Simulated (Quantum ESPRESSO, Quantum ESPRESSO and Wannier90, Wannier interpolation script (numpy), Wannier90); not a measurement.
# Turning the moments of MnS

The moments of MnS are set along different axes. Does the Hall vector follow them, and does its size change?

Main program and level: Quantum ESPRESSO and Wannier90; PBE with U = 4 eV on Mn, plane waves, spinors with spin–orbit coupling; Wannier interpolation.

### 1. The starting structure

It takes space group F-43m (No. 216, cubic). Conventional cell: a = 5.600 Å, b = 5.600 Å, c = 5.600 Å, α = 90.00°, β = 90.00°, γ = 90.00°. Nearest to Mn lie 4 S at 2.42 Å. Nearest to S lie 4 Mn at 2.42 Å. Farther neighbours and most contacts between anions are not listed.

The cell is taken from the Crystallography Open Database. 

### 2. Self-consistent run, Quantum ESPRESSO

Anomalous and spin Hall currents need spin–orbit coupling here, so the states are spinors from the start. The run fixes the density and the energy scale for the windows of the Wannier step. With the coupling on, the direction of the moments lowers the symmetry and decides which components may be finite.

Starting order: parallel moments, majority spin along (0.00, 1.00, 0.00).

Input file scf.in:

```
&control
  calculation = 'scf', prefix = 'w', outdir = './tmp', pseudo_dir = './pseudo'
/
&system
  ibrav = 0, nat = 2, ntyp = 2
  ecutwfc = 82
  occupations = 'smearing', smearing = 'fd', degauss = 0.003675
  nbnd = 31
  noncolin = .true., lspinorb = .true.
  starting_magnetization(1) = 0.450, angle1(1) = 90.0000, angle2(1) = 90.0000
/
&electrons
  conv_thr = 1e-09, mixing_beta = 0.4, mixing_mode = 'plain', electron_maxstep = 100
/
CELL_PARAMETERS angstrom
 0.00000000 2.80000000 2.80000000
 2.80000000 0.00000000 2.80000000
 2.80000000 2.80000000 0.00000000
ATOMIC_SPECIES
 Mn 1.0 Mn.upf
 S 1.0 S.upf
ATOMIC_POSITIONS crystal
 Mn 0.00000000 0.00000000 0.00000000
 S 0.25000000 0.25000000 0.25000000
K_POINTS automatic
 7 7 7 0 0 0
HUBBARD ortho-atomic
 U Mn-3d 4.0
```

Started as:

```console
OMP_NUM_THREADS=1 mpirun -n 4 pw.x -nk 4 -in scf.in > scf.out
```

The program printed:

```text
[excerpt: banner, timings and solver notes left out]
Program PWSCF v.7.5 starts
     bravais-lattice index     =            0
     lattice parameter (alat)  =       7.4829  a.u.
     unit-cell volume          =     296.2789 (a.u.)^3
     number of atoms/cell      =            2
     number of atomic types    =            2
     number of electrons       =        21.00
     number of Kohn-Sham states=           31
[...]
Note: The following floating-point exceptions are signalling: IEEE_UNDERFLOW_FLAG
Note: The following floating-point exceptions are signalling: IEEE_UNDERFLOW_FLAG
Note: The following floating-point exceptions are signalling: IEEE_UNDERFLOW_FLAG
Note: The following floating-point exceptions are signalling: IEEE_UNDERFLOW_FLAG
Note: The following floating-point exceptions are signalling: IEEE_UNDERFLOW_FLAG
Note: The following floating-point exceptions are signalling: IEEE_UNDERFLOW_FLAG
[key lines of the parts left out:]
total magnetization       =     0.00     5.00    -0.00 Bohr mag/cell
!    total energy              =    -239.91235844 Ry
the Fermi energy is     7.8706 ev
convergence has been achieved in  11 iterations
```

It took 73 s on 4 MPI ranks of Arm Neoverse V2, shared host.

Numbers from this step:

```yaml
fermi_energy: 7.871 eV
magnetization: 0, 5, 0 μB
absolute_magnetization: 5 μB
```

The run ends ferromagnetic, in the typed pattern.

### 3. Non-self-consistent run

This interface needs every point of a uniform mesh, without symmetry, and many empty states for the outer window.

Input file nscf.in:

```
&control
  calculation = 'nscf', prefix = 'w', outdir = './tmp', pseudo_dir = './pseudo', verbosity = 'low'
/
&system
  ibrav = 0, nat = 2, ntyp = 2
  ecutwfc = 82
  occupations = 'smearing', smearing = 'fd', degauss = 0.003675
  nbnd = 40
  noncolin = .true., lspinorb = .true.
  starting_magnetization(1) = 0.450, angle1(1) = 90.0000, angle2(1) = 90.0000
  nosym = .true., noinv = .true.
/
&electrons
  conv_thr = 1e-09, mixing_beta = 0.4, mixing_mode = 'plain', electron_maxstep = 100, diago_full_acc = .true.
/
CELL_PARAMETERS angstrom
 0.00000000 2.80000000 2.80000000
 2.80000000 0.00000000 2.80000000
 2.80000000 2.80000000 0.00000000
ATOMIC_SPECIES
 Mn 1.0 Mn.upf
 S 1.0 S.upf
ATOMIC_POSITIONS crystal
 Mn 0.00000000 0.00000000 0.00000000
 S 0.25000000 0.25000000 0.25000000
K_POINTS crystal
64
 0.0000000000 0.0000000000 0.0000000000 0.01562500
 0.0000000000 0.0000000000 0.2500000000 0.01562500
 0.0000000000 0.0000000000 0.5000000000 0.01562500
 ... (the rest of the uniform mesh)
HUBBARD ortho-atomic
 U Mn-3d 4.0
```

Started as:

```console
OMP_NUM_THREADS=1 mpirun -n 4 pw.x -nk 4 -in nscf.in > nscf.out
```

The program printed:

```text
[excerpt: banner, timings and solver notes left out]
[banner, memory and clock lines left out]
     bravais-lattice index     =            0
     lattice parameter (alat)  =       7.4829  a.u.
     unit-cell volume          =     296.2789 (a.u.)^3
     number of atoms/cell      =            2
     number of atomic types    =            2
     number of electrons       =        21.00
     number of Kohn-Sham states=           40
     kinetic-energy cutoff     =      82.0000  Ry
     charge density cutoff     =     328.0000  Ry
[...]
Hubbard U routines
Note: The following floating-point exceptions are signalling: IEEE_UNDERFLOW_FLAG
Note: The following floating-point exceptions are signalling: IEEE_UNDERFLOW_FLAG
Note: The following floating-point exceptions are signalling: IEEE_UNDERFLOW_FLAG
Note: The following floating-point exceptions are signalling: IEEE_UNDERFLOW_FLAG
Note: The following floating-point exceptions are signalling: IEEE_UNDERFLOW_FLAG
Note: The following floating-point exceptions are signalling: IEEE_UNDERFLOW_FLAG
Note: The following floating-point exceptions are signalling: IEEE_UNDERFLOW_FLAG
[key lines of the parts left out:]
the Fermi energy is     7.8667 ev
```

Run time: 82 s. Hardware: 4 MPI ranks; 5.4 min of CPU time.

### 4. The interface to Wannier90

Overlaps between neighbouring points give spreads and the position operator; the spin matrices serve the spin current.

Input file pw2wan.in:

```
&inputpp
  outdir = './tmp', prefix = 'w', seedname = 'w'
  write_mmn = .true., write_amn = .true., write_spn = .true., spn_formatted = .true.
/
```

Started as:

```console
OMP_NUM_THREADS=1 mpirun -n 4 pw2wannier90.x -in pw2wan.in > pw2wannier90.out
```

The program printed:

```text
[excerpt: banner, timings and solver notes left out]
[banner, memory and clock lines left out]
     Reading nscf_save data
     ./tmp/w.save/
     IMPORTANT: XC functional enforced from input :
     Exchange-correlation= PBE
                           (   1   4   3   4   0   0   0)
     Any further DFT definition will be discarded
     Please, verify this is what you really want
     Reading collected, re-writing distributed wavefunctions
      Spin CASE ( non-collinear )
  Wannier mode is: standalone
  -----------------
  *** Reading nnkp
  -----------------
[...]
0.000000    0.000000    0.000000  2  1  1    1.000000
[... cut ...]
  *** Compute  A projections
  Number of local k points =       64
  AMN calculated
  ---------------
  *** Compute  M
  ---------------
  Number of local k points =       64
  MMN calculated
  ------------------
  *** Compute  Spin
  ------------------
  Number of local k points =       64
  SPIN calculated
  *** Orbital terms are not computed
  *** SHC terms are not computed
  ----------------
  *** Write bands
  ----------------
  *** Plot info is not printed
  *** Parity info is not printed
  ------------
  *** Stop pp
  ------------
     Internal routines:
     Internal routines:
```

The job ended after 17 s (4 MPI ranks; 69 s of CPU time).

### 5. Subspace and localisation

Wannier90 first disentangles the subspace, then fixes the gauge.

Input file w.win:

```
num_wann = 20
num_bands = 32
exclude_bands = 1-8
dis_win_max = 19.31
dis_froz_max = 11.51
dis_num_iter = 200
dis_conv_tol = 1e-7
dis_mix_ratio = 0.8
num_iter = 200
conv_tol = 1e-6
conv_window = 4
num_print_cycles = 50
guiding_centres = true
spinors = true
spn_formatted = true
write_u_matrices = true
begin projections
f=0.000000,0.000000,0.000000:s;d
f=0.250000,0.250000,0.250000:s;p
end projections
begin unit_cell_cart
ang
 0.00000000 2.80000000 2.80000000
 2.80000000 0.00000000 2.80000000
 2.80000000 2.80000000 0.00000000
end unit_cell_cart
begin atoms_frac
Mn 0.00000000 0.00000000 0.00000000
S 0.25000000 0.25000000 0.25000000
end atoms_frac
mp_grid = 4 4 4
begin kpoints
 0.0000000000 0.0000000000 0.0000000000
 0.0000000000 0.0000000000 0.2500000000
 0.0000000000 0.0000000000 0.5000000000
 ... (the rest of the uniform mesh)
end kpoints
```

Started as:

```console
OMP_NUM_THREADS=1 mpirun -n 4 wannier90.x w > wannier90.out
```

The program printed:

```text
[excerpt: banners, tables of k-points and intermediate centres left out]
                                    SYSTEM
                                    ------
                              Lattice Vectors (Ang)
                    a_1     0.000000   2.800000   2.800000
                    a_2     2.800000   0.000000   2.800000
                    a_3     2.800000   2.800000   0.000000
                   Unit Cell Volume:      43.90400  (Ang^3)
                        Reciprocal-Space Vectors (Ang^-1)
                    b_1    -1.121997   1.121997   1.121997
[...]
 All done: wannier90 exiting
```

Wannier90's subspace iteration was stopped at its cap, which is common practice; the check of the interpolation is the first test of the model.

Read from the output:

- gauge-invariant spread: 23.08 Å²
- diagonal spread: 1.494 Å²
- off-diagonal spread: 11.97 Å²
- total spread: 36.54 Å²

Interpolated by postw90 (geninterp) along a path through the zone, the model misses the run's bands near the Fermi energy by 100 meV r.m.s. (663 meV at most).

### 6. Interpolation on dense meshes

Now the model is summed over the zone. Several meshes show the convergence; the finer ones use the symmetry of the state to skip equivalent points.

A script takes Wannier90's subspace and gauge as they are, with no iterations of its own, and reads the exact spin matrices. Pairs of states closer than 0.02 eV are damped in the spin and orbital sums (the key broadening serves the optics alone). Meshes are rounded to multiples of the Wannier mesh, and the results are averaged over the point group, which imposes its zeros and equalities. Vectors are given as (σ_yz, σ_zx, σ_xy). The axis is that of the majority spin, which the programs print as a positive magnetization (up less down electrons); the magnetic moment of electrons points against their spin, so papers that count along it give the other sign.

Input file berry.in:

```
seed = w
model = wannier90
reduce_mesh = true
fermi_energy = 7.85202
temperature = 300
threads = 4
moments = -0.000 4.360 -0.000  0.000 0.052 0.000
meshes = 32 32 32  64 64 64  96 96 96
outer_window = -6.41 19.31
frozen_window = -6.41 11.51
broadening = 0.05
plane = -0.0 -0.5 -0.5  0 1 0  0 0 1
plane_points = 61
filled_bands = 13
```

Started as:

```console
python berry.py berry.in
```

The program printed:

```text
Wannier interpolation of Berry-phase quantities

 bands 32, functions 20, k-points 64 (4 4 4), neighbours 8
 states in the outer window: 27 to 31; frozen: 17 to 19
 subspace: Omega_I = 23.0763 A^2 [...]; least singular value of the projections 1.33e-10; [...]; share on the trial orbitals 0.9317
 total spread 36.5373 A^2
   n      centre (A)                     spread (A^2)
   1    0.4727    0.1596    0.1050     5.7840
   2    0.1269   -0.0117   -0.0398     7.4743
   3    0.0002   -0.0001   -0.0001     0.9559
   4    0.0001    0.0002    0.0024     0.9396
   5    0.0001    0.0015   -0.0004     0.9508
   6   -0.0007    0.0022   -0.0005     0.9726
[...]
sums are averaged over 8 operations of the point group (4 with time reversal)
 model ready after 0 s

 anomalous Hall conductivity at the Fermi level (S/cm)
   mesh            T = 0: yz          zx          xy    |  T: yz          zx          xy       seconds   points summed
   32   32   32          0.0         0.0         0.0  |         0.0         0.0         0.0       6.0     32768
   64   64   64          0.0         4.0         0.0  |         0.0         4.0         0.0       7.0     37696
   96   96   96          0.0         3.8         0.0  |         0.0         3.8         0.0      21.7    121024
 mesh 32 32 32: spin Hall z:xy x:yz y:zx      -0.8      -2.1      -4.2; orbital    -134.1    -136.6    -132.7; Nernst   0.000   0.000   0.000
 mesh 64 64 64: spin Hall z:xy x:yz y:zx      -1.1      -2.2      -4.6; orbital    -136.4    -137.9    -136.4; Nernst   0.000   0.000   0.000
 mesh 96 96 96: spin Hall z:xy x:yz y:zx      -1.0      -2.3      -4.4; orbital    -136.1    -137.5    -136.0; Nernst   0.000   0.000   0.000
 largest part removed by the averaging on the shifted mesh 32 32 32 (noise of model and mesh): ahc 0, shc 3, ohc 18

 at the Fermi level, T = 300 K: states below 13.000, density of states 0.000 /eV a cell
[...]
plasma energies xx yy zz (eV):    0.000    0.000    0.000
 spin moment of the model (muB):    0.000    5.000    0.000
 orbital moment about the atoms (muB):   0.0000   0.0054   0.0000
 spin Hall conductivity ((hbar/e) S/cm); rows current, columns field
   x         0.0        0.0        0.0
             0.0        0.0       -2.3
             0.0        1.0        0.0
   y         0.0        0.0        4.4
             0.0        0.0        0.0
            -4.4        0.0        0.0
   z         0.0       -1.0        0.0
             2.3        0.0        0.0
             0.0        0.0        0.0
 orbital (atom-centred) Hall conductivity ((hbar/e) S/cm); rows current, columns field
   x         0.0        0.0        0.0
             0.0        0.0     -137.5
             0.0      136.1        0.0
   y         0.0        0.0      136.0
             0.0        0.0        0.0
          -136.0        0.0        0.0
   z         0.0     -136.1        0.0
           137.5        0.0        0.0
             0.0        0.0        0.0
[...]
curvature map on 61 x 61 points: largest |Omega| x y z (A^2)        2.4        1.9        1.8

 hybrid Wannier centres of the lowest 13 bands of the model
   normal  place   least direct gap (eV)   Chern number
   b1      0.0          1.311                  0
   b1      0.5          3.535                  0
   b2      0.0          1.311                  0
   b2      0.5          3.541                  0
   b3      0.0          1.311                  0
   b3      0.5          3.536                  0

 done after 40 s
```

It took 40 s on 4 threads; peak memory 0.15 GiB.

The model misses the run's bands near the Fermi energy by more than 50 meV r.m.s. or 400 meV, so its sums are not taken as properties.

Numbers from this step:

```yaml
least_singular_value_of_the_projections: 1.33e-10
miss_along_the_path_near_the_fermi_energy_r_m_s: 0.1 eV
miss_along_the_path_near_the_fermi_energy_largest: 0.6627 eV
```

### 7. Self-consistent run, Quantum ESPRESSO

The moments are set along another axis, and the chain is run anew.

Starting order: parallel moments, majority spin along (0.58, 0.58, -0.58).

scf.in: that of step 2 with these lines changed.

```diff
@@ -9,3 +9,3 @@
   noncolin = .true., lspinorb = .true.
-  starting_magnetization(1) = 0.450, angle1(1) = 90.0000, angle2(1) = 90.0000
+  starting_magnetization(1) = 0.450, angle1(1) = 125.2644, angle2(1) = 45.0000
 /
```

Started as:

```console
OMP_NUM_THREADS=1 mpirun -n 4 pw.x -nk 4 -in scf.in > scf.out
```

The program printed:

```text
[excerpt: banner, timings and solver notes left out]
[banner, memory and clock lines left out]
     bravais-lattice index     =            0
     lattice parameter (alat)  =       7.4829  a.u.
     unit-cell volume          =     296.2789 (a.u.)^3
     number of atoms/cell      =            2
     number of atomic types    =            2
     number of electrons       =        21.00
[...]
Note: The following floating-point exceptions are signalling: IEEE_UNDERFLOW_FLAG
Note: The following floating-point exceptions are signalling: IEEE_UNDERFLOW_FLAG
Note: The following floating-point exceptions are signalling: IEEE_UNDERFLOW_FLAG
Note: The following floating-point exceptions are signalling: IEEE_UNDERFLOW_FLAG
Note: The following floating-point exceptions are signalling: IEEE_UNDERFLOW_FLAG
Note: The following floating-point exceptions are signalling: IEEE_UNDERFLOW_FLAG
[key lines of the parts left out:]
total magnetization       =     2.89     2.89    -2.89 Bohr mag/cell
!    total energy              =    -239.91235845 Ry
the Fermi energy is     7.8705 ev
convergence has been achieved in  11 iterations
```

Elapsed: 78 s, on 4 MPI ranks; 5.2 min of CPU time.

This step gave:

- Fermi energy: 7.870 eV
- magnetization: 2.89, 2.89, -2.89 μB
- absolute magnetization: 5 μB

The run ends ferromagnetic, in the typed pattern.

(Continued in part 2 of 2.)

[Logs and program files are shortened in this print: banners, set-up blocks, solver, clock and traceback lines can be left out without a mark of their own.]

[Logs are printed without paths, hosts, clocks, repeated set-up lines and the standing remarks that a program may print on its own settings, such as how far it seeks lower states.]

[Hosts, paths, dates, database ids (printed as entryN), source tags and the programs' standing remarks are cut or masked in the printed files.]

[Where a cell is said to come from a database of computed structures, the database is the Materials Project.]

[Lattice constants of own cells that a recipe calls measured were typed without a cited source.]
